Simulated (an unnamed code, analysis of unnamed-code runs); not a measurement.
# V_Se-H2 in monolayer InSe: energy, spin and levels, part 2 of 3

We look for the structure, spin, formation energy and gap states of neutral V_Se-H2 in monolayer InSe. Model: a cell of 36 host atoms with 1 Se taken out and 2 H put in.

unnamed code; plane-wave PAW DFT, LDA; supercells relaxed in a periodic cell with vacuum, the primitive cell and the final single points with the Coulomb interaction cut along the normal.

So far, gap on the k-mesh (eV): step 4 (band edges against the vacuum level) 1.68.

## 5. Relaxing the neutral defect

Level of this step: plane-wave PAW DFT, LDA, fully periodic cell with vacuum; relaxation of a defect in a monolayer at fixed charge, a uniform background where charged (unnamed code).

Atoms start from random displacements, so no symmetry is imposed. The relaxation runs in a plain periodic cell, 19 Å high against 37 Å with the cut-off, with 14 Å between the perfect sheet and its image; that is cheaper, but a defect with a dipole feels the field of its images there. Several total moments are run in turn (0 without spin polarisation, the others held), because an open shell can settle in more than one spin state.

Contents of q0.relax/input.yaml:

```yaml
crystal:
  lattice:
    - [11.85480891, 8.5e-07, 0.0]
    - [-5.92740519, 10.26656525, 0.0]
    - [0.0, 0.0, 19.0]
  atoms:
    - { symbol: In, position: [0.0, 0.0, 0.57203524] }
    - { symbol: In, position: [0.0, 0.0, 0.42796476] }
    - { symbol: Se, position: [0.22222222, 0.11111111, 0.63917829] }
    - { symbol: Se, position: [0.22222222, 0.11111111, 0.36082171] }
    - { symbol: In, position: [0.0, 0.33333333, 0.57203524] }
    - { symbol: In, position: [0.0, 0.33333333, 0.42796476] }
    - { symbol: Se, position: [0.22222222, 0.44444444, 0.63917829] }
    - { symbol: Se, position: [0.22222222, 0.44444444, 0.36082171] }
    - { symbol: In, position: [0.0, 0.66666667, 0.57203524] }
    - { symbol: In, position: [0.0, 0.66666667, 0.42796476] }
    - { symbol: Se, position: [0.22222222, 0.77777778, 0.63917829] }
    - { symbol: Se, position: [0.22222222, 0.77777778, 0.36082171] }
    - { symbol: In, position: [0.33333333, 0.0, 0.57203524] }
    - { symbol: In, position: [0.33333333, 0.0, 0.42796476] }
    - { symbol: Se, position: [0.55555556, 0.11111111, 0.63917829] }
    - { symbol: Se, position: [0.55555556, 0.11111111, 0.36082171] }
    - { symbol: In, position: [0.33333333, 0.33333333, 0.57203524] }
    - { symbol: In, position: [0.33333333, 0.33333333, 0.42796476] }
    - { symbol: Se, position: [0.55555556, 0.44444444, 0.36082171] }
    - { symbol: In, position: [0.33333333, 0.66666667, 0.57203524] }
    - { symbol: In, position: [0.33333333, 0.66666667, 0.42796476] }
    - { symbol: Se, position: [0.55555556, 0.77777778, 0.63917829] }
    - { symbol: Se, position: [0.55555556, 0.77777778, 0.36082171] }
    - { symbol: In, position: [0.66666667, 0.0, 0.57203524] }
    - { symbol: In, position: [0.66666667, 0.0, 0.42796476] }
    - { symbol: Se, position: [0.88888889, 0.11111111, 0.63917829] }
    - { symbol: Se, position: [0.88888889, 0.11111111, 0.36082171] }
    - { symbol: In, position: [0.66666667, 0.33333333, 0.57203524] }
    - { symbol: In, position: [0.66666667, 0.33333333, 0.42796476] }
    - { symbol: Se, position: [0.88888889, 0.44444444, 0.63917829] }
    - { symbol: Se, position: [0.88888889, 0.44444444, 0.36082171] }
    - { symbol: In, position: [0.66666667, 0.66666667, 0.57203524] }
    - { symbol: In, position: [0.66666667, 0.66666667, 0.42796476] }
    - { symbol: Se, position: [0.88888889, 0.77777778, 0.63917829] }
    - { symbol: Se, position: [0.88888889, 0.77777778, 0.36082171] }
    - { symbol: H, position: [0.595476, 0.404524, 0.61591516] }
    - { symbol: H, position: [0.475715, 0.404524, 0.61591516] }
basis:
  ecutwfc: 420
  xc_grid: 2
hamiltonian:
  xc: lda
kpoints:
  mp_grid: { grid: [2, 2, 1] }
scf:
  occupations: { method: fixed }
  max_iter: 80
output:
  forces: true
relax:
  f_tol: 0.03
  max_steps: 80
  random_displacement: { amplitude: 0.05, seed: 7446 }
```

Command:

```
$ dft run input.yaml --threads 4 --pin off --max-ram 10362MiB --backend cpu --events-out ev --progress --plain --runs-dir out
```

Numbers of over 12 decimals in the logs are rounded to 6 here.

What it wrote:

```text
[...]
Crystal: 37 atoms, lattice volume = 2312.455 Å³
Basis set: ecut = 420 eV, 45243 PW (Γ), exchange–correlation on 160×160×256 points (8 copies of the dense FFT grid, shifted against one another)
Bands: 305, of which v1, the nominal top of the filled ones, is band 254 counted from 1 (253 counted from 0)
Symmetry: 1 space group operations
k-points: 4
[...]
SCF iter   1: F=—  HF=-189787.995430 eV  |F-HF|=—  |Δ(HF+E_count)|=         —  Δρ=4.99e-3  dr2=8.53e-1  ethr=1.77e-3  ⟨swp⟩=5.8  Hψ=3932  notcnv=0  defer=196
[...]
SCF iter   7: F=-189787.790246 eV  HF=-189787.790246 eV  |F-HF|=3.09e-7  |Δ(HF+E_count)|=   1.26e-6  Δρ=1.61e-5  dr2=8.18e-6  ethr=4.43e-9  ⟨swp⟩=5.0  Hψ=3948  notcnv=0
SCF 1 converged in 7 iterations: F = -189787.790246 eV  dr2 = 8.18e-6
[...]
relax step   1: F+E_penalty+E_count = -189787.79024575 eV  Δ(F+E_penalty+E_count) = +0.000e0 eV  max|allowed force component| = 1.156e0 eV/Å  Δτ_max = 0.0000 Å  (7 SCF iters, dr2 threshold 2.25e-5 eV, accepted)
[...]
relax step   2: F+E_penalty+E_count = -189788.35868485 eV  Δ(F+E_penalty+E_count) = -5.684e-1 eV  max|allowed force component| = 5.869e-1 eV/Å  Δτ_max = 0.1950 Å  (6 SCF iters, dr2 threshold 8.35e-5 eV, accepted)
relax step   3: F+E_penalty+E_count = -189788.61527985 eV  Δ(F+E_penalty+E_count) = -2.566e-1 eV  max|allowed force component| = 3.275e-1 eV/Å  Δτ_max = 0.1963 Å  (6 SCF iters, dr2 threshold 2.15e-5 eV, accepted)
relax step   4: F+E_penalty+E_count = -189788.79079748 eV  Δ(F+E_penalty+E_count) = -1.755e-1 eV  max|allowed force component| = 3.656e-1 eV/Å  Δτ_max = 0.1957 Å  (6 SCF iters, dr2 threshold 2.76e-5 eV, accepted)
relax step   5: F+E_penalty+E_count = -189788.93525607 eV  Δ(F+E_penalty+E_count) = -1.445e-1 eV  max|allowed force component| = 1.368e-1 eV/Å  Δτ_max = 0.1955 Å  (5 SCF iters, dr2 threshold 4.16e-5 eV, accepted)
relax step   6: F+E_penalty+E_count = -189788.97713408 eV  Δ(F+E_penalty+E_count) = -4.188e-2 eV  max|allowed force component| = 6.970e-2 eV/Å  Δτ_max = 0.1942 Å  (7 SCF iters, dr2 threshold 2.62e-6 eV, accepted)
relax step   7: F+E_penalty+E_count = -189788.98349087 eV  Δ(F+E_penalty+E_count) = -6.357e-3 eV  max|allowed force component| = 6.227e-2 eV/Å  Δτ_max = 0.0428 Å  (7 SCF iters, accepted)
relax step   8: F+E_penalty+E_count = -189788.98513194 eV  Δ(F+E_penalty+E_count) = -1.641e-3 eV  max|allowed force component| = 1.657e-2 eV/Å  Δτ_max = 0.0296 Å  (6 SCF iters, dr2 threshold 1.01e-6 eV, accepted)
[...]
relax step   9: F+E_penalty+E_count = -189788.98513246 eV  Δ(F+E_penalty+E_count) = -5.235e-7 eV  max|allowed force component| = 1.653e-2 eV/Å  Δτ_max = 0.0000 Å  (3 SCF iters, accepted)
SCF converged after 3 iterations
Free energy (F): -189788.985132 eV
[...]
Internal energy: -189788.985132 eV  (E = F + TS)
E sigma→0 (E₀):  -189788.985132 eV
Fermi energy:    -0.598969 eV
[...]
--- Forces (eV/Å), atoms counted from 1 ---
  atom   1  In    -0.00056689    -0.00373093    -0.00213098
  atom   2  In    -0.00040021    -0.00021926    -0.00467496
  atom   3  Se     0.00188575     0.00965110     0.00164030
  atom   4  Se    -0.00057683    -0.00723388     0.00088840
  atom   5  In    -0.00384777    -0.00724751    -0.00348605
  atom   6  In     0.00192959     0.00620286    -0.00222878
  atom   7  Se     0.00898423    -0.00271167     0.00301800
  atom   8  Se     0.00128330    -0.00049802    -0.00190758
  atom   9  In    -0.01350076    -0.00120889     0.00071108
  atom  10  In     0.00704153     0.00574129    -0.00771849
  atom  11  Se    -0.00028151    -0.00022449    -0.00537960
  atom  12  Se    -0.00063182     0.00069525    -0.00395753
  atom  13  In    -0.00009966     0.00717730    -0.00407439
  atom  14  In    -0.00143522    -0.00637138    -0.00160499
  atom  15  Se    -0.00312918     0.00577664     0.00606937
  atom  16  Se    -0.00028682    -0.00729094     0.00330908
  atom  17  In     0.00219112    -0.01218367     0.00965749
  atom  18  In    -0.00495564     0.00216775     0.00462908
  atom  19  Se    -0.00312734    -0.00006447     0.00343025
  atom  20  In     0.00680028     0.00006037    -0.00686316
  atom  21  In    -0.00377974     0.00439793    -0.00609401
  atom  22  Se     0.00088517     0.00316930    -0.00033996
  atom  23  Se    -0.00587417     0.00092499    -0.00064306
  atom  24  In    -0.00007030     0.00011239    -0.00250647
[...]
atom  30  Se    -0.01444365     0.00193252     0.00290897
  atom  31  Se     0.00154463    -0.00037405     0.00011277
  atom  32  In     0.00903480    -0.01653046     0.00350776
  atom  33  In    -0.00021799     0.00184806     0.00822579
  atom  34  Se     0.00242579     0.00487689    -0.00586290
  atom  35  Se     0.00420973     0.00138256     0.00376388
  atom  36  H     -0.00649218     0.01395269    -0.00246475
  atom  37  H      0.00932277     0.01026634     0.00214464
  max |Σ_I F_I| component: 1.79e-5 eV/Å
--- Relaxed structure (9 steps of the walk, 9 accepted, 0 SCFs on fresh bases) ---
  F+E_penalty+E_count = -189788.98513246 eV   max|allowed force component| = 1.653e-2 eV/Å
  atoms:
    - { symbol: In, position: [-0.001355, -0.004954, 0.575029] }
    - { symbol: In, position: [-0.002972, -0.006817, 0.430663] }
    - { symbol: Se, position: [0.228530, 0.121279, 0.637881] }
    - { symbol: Se, position: [0.216171, 0.103354, 0.360373] }
    - { symbol: In, position: [-0.002380, 0.327470, 0.569834] }
    - { symbol: In, position: [-0.002167, 0.328352, 0.425884] }
    - { symbol: Se, position: [0.211742, 0.442569, 0.641846] }
    - { symbol: Se, position: [0.219597, 0.443088, 0.358698] }
    - { symbol: In, position: [0.001912, 0.665018, 0.575051] }
    - { symbol: In, position: [-0.001465, 0.660595, 0.430652] }
    - { symbol: Se, position: [0.226184, 0.785272, 0.640304] }
    - { symbol: Se, position: [0.220611, 0.773845, 0.363097] }
    - { symbol: In, position: [0.336948, 0.006452, 0.571644] }
    - { symbol: In, position: [0.332852, -0.001906, 0.427830] }
    - { symbol: Se, position: [0.560124, 0.121208, 0.637937] }
    - { symbol: Se, position: [0.554676, 0.103530, 0.360280] }
    - { symbol: In, position: [0.324745, 0.342976, 0.568617] }
    - { symbol: In, position: [0.327017, 0.327385, 0.424933] }
    - { symbol: Se, position: [0.550530, 0.433618, 0.358626] }
    - { symbol: In, position: [0.330456, 0.665136, 0.575191] }
    - { symbol: In, position: [0.329322, 0.660639, 0.430766] }
    - { symbol: Se, position: [0.554751, 0.769074, 0.639864] }
    - { symbol: Se, position: [0.552859, 0.769795, 0.364752] }
    - { symbol: In, position: [0.663952, -0.004651, 0.574954] }
    - { symbol: In, position: [0.663668, -0.006529, 0.430618] }
    - { symbol: Se, position: [0.887742, 0.107988, 0.640108] }
    - { symbol: Se, position: [0.885155, 0.102821, 0.362513] }
    - { symbol: In, position: [0.685221, 0.342949, 0.568836] }
    - { symbol: In, position: [0.667692, 0.327413, 0.425080] }
    - { symbol: Se, position: [0.898304, 0.442413, 0.641683] }
    - { symbol: Se, position: [0.890679, 0.442950, 0.358686] }
    - { symbol: In, position: [0.652029, 0.637370, 0.573491] }
    - { symbol: In, position: [0.659799, 0.652201, 0.429281] }
    - { symbol: Se, position: [0.881209, 0.768589, 0.639860] }
    - { symbol: Se, position: [0.884188, 0.769716, 0.364588] }
    - { symbol: H, position: [0.659983, 0.474728, 0.599574] }
    - { symbol: H, position: [0.481835, 0.475559, 0.599046] }
```

Elapsed: 3.6 min, on 4 threads of Intel Xeon Platinum 8488C (Sapphire Rapids), shared host; peak memory 7.2 GiB.

In the next tables energies count from the displaced start, and moves from the positions in the input.

The steps of the relaxation:

```tsv
step	energy less that of the first step (eV)	largest force component (eV/Å)
1	0.0000	1.1561
2	-0.5684	0.5869
3	-0.8250	0.3275
4	-1.0006	0.3656
5	-1.1450	0.1368
6	-1.1869	0.0697
7	-1.1932	0.0623
8	-1.1949	0.0166
9	-1.1949	0.0165
```

The atoms that moved most (Å, from the sites as typed, ahead of the random displacement, the mean shift of all atoms taken out):

```tsv
atom	dx	dy	dz	length
H37	-0.352	0.728	-0.313	0.867
H36	0.345	0.719	-0.303	0.853
In32	-0.004	-0.302	0.035	0.304
In17	-0.163	0.097	-0.057	0.198
In28	0.159	0.097	-0.053	0.194
In33	0.001	-0.150	0.032	0.154
Se30	0.120	-0.022	0.055	0.134
Se7	-0.117	-0.021	0.058	0.132
```

The relaxed structure:

```xyz
37
Lattice="11.8548 0.0000 0.0000 -5.9274 10.2666 0.0000 0.0000 0.0000 19.0000" Properties=species:S:1:pos:R:3
In    0.0133   -0.0509   10.9256
In    0.0052   -0.0700    8.1826
Se    1.9903    1.2451   12.1197
Se    1.9500    1.0611    6.8471
In   -1.9693    3.3620   10.8269
In   -1.9720    3.3710    8.0918
Se   -0.1131    4.5437   12.1951
Se   -0.0231    4.5490    6.8153
In   -3.9192    6.8275   10.9260
In   -3.9330    6.7820    8.1824
Se   -1.9733    8.0620   12.1658
Se   -1.9716    7.9447    6.8988
In    3.9562    0.0662   10.8612
In    3.9572   -0.0196    8.1288
Se    5.9217    1.2444   12.1208
Se    5.9619    1.0629    6.8453
In    1.8168    3.5212   10.8037
In    1.9362    3.3611    8.0737
Se    3.9562    4.4518    6.8139
In   -0.0250    6.8287   10.9286
In   -0.0118    6.7825    8.1846
Se    2.0179    7.8957   12.1574
Se    1.9912    7.9031    6.9303
In    7.8986   -0.0477   10.9241
In    7.9064   -0.0670    8.1817
Se    9.8839    1.1087   12.1621
Se    9.8839    1.0556    6.8877
In    6.0904    3.5209   10.8079
In    5.9747    3.3614    8.0765
Se    8.0269    4.5421   12.1920
Se    7.9333    4.5476    6.8150
In    3.9517    6.5436   10.8963
In    3.9559    6.6959    8.1563
Se    5.8908    7.8908   12.1573
Se    5.9195    7.9023    6.9272
H     5.0101    4.8738   11.3919
H     2.8932    4.8824   11.3819
```

Neighbours of the ideal centre at the end:

```tsv
atom	distance (Å)
H36	1.341
H37	1.348
In32	2.346
In17	2.732
In28	2.733
Se34	3.852
Se22	3.853
Se3	3.854
Se15	3.859
```

All neutral relaxations:

```tsv
moment (μB)	filling	outcome	structures computed	largest displacement from the input (Å)	added thickness (Å)	time
0	fixed	converged	9	0.87	0.09	3.6 min
2	smeared	converged	20	1.98	1.66	22 min
```

With the common shift of the atoms taken out, the largest displacement is 0.87 Å, and the sheet with its defect is 0.09 Å thicker than the perfect one.

(Part 2 of 3 ends here.)

[Logs are printed without paths, hosts, clocks, repeated set-up lines and the standing remarks that a program may print on its own settings, such as how far it seeks lower states.]

[Hosts, paths, dates, database ids (printed as entryN), source tags and the programs' standing remarks are cut or masked in the printed files.]

[Maps of the electrostatic potential energy from the unnamed code leave out the sawtooth potential of an applied field or a dipole correction, so their vacuum need not be flat.]
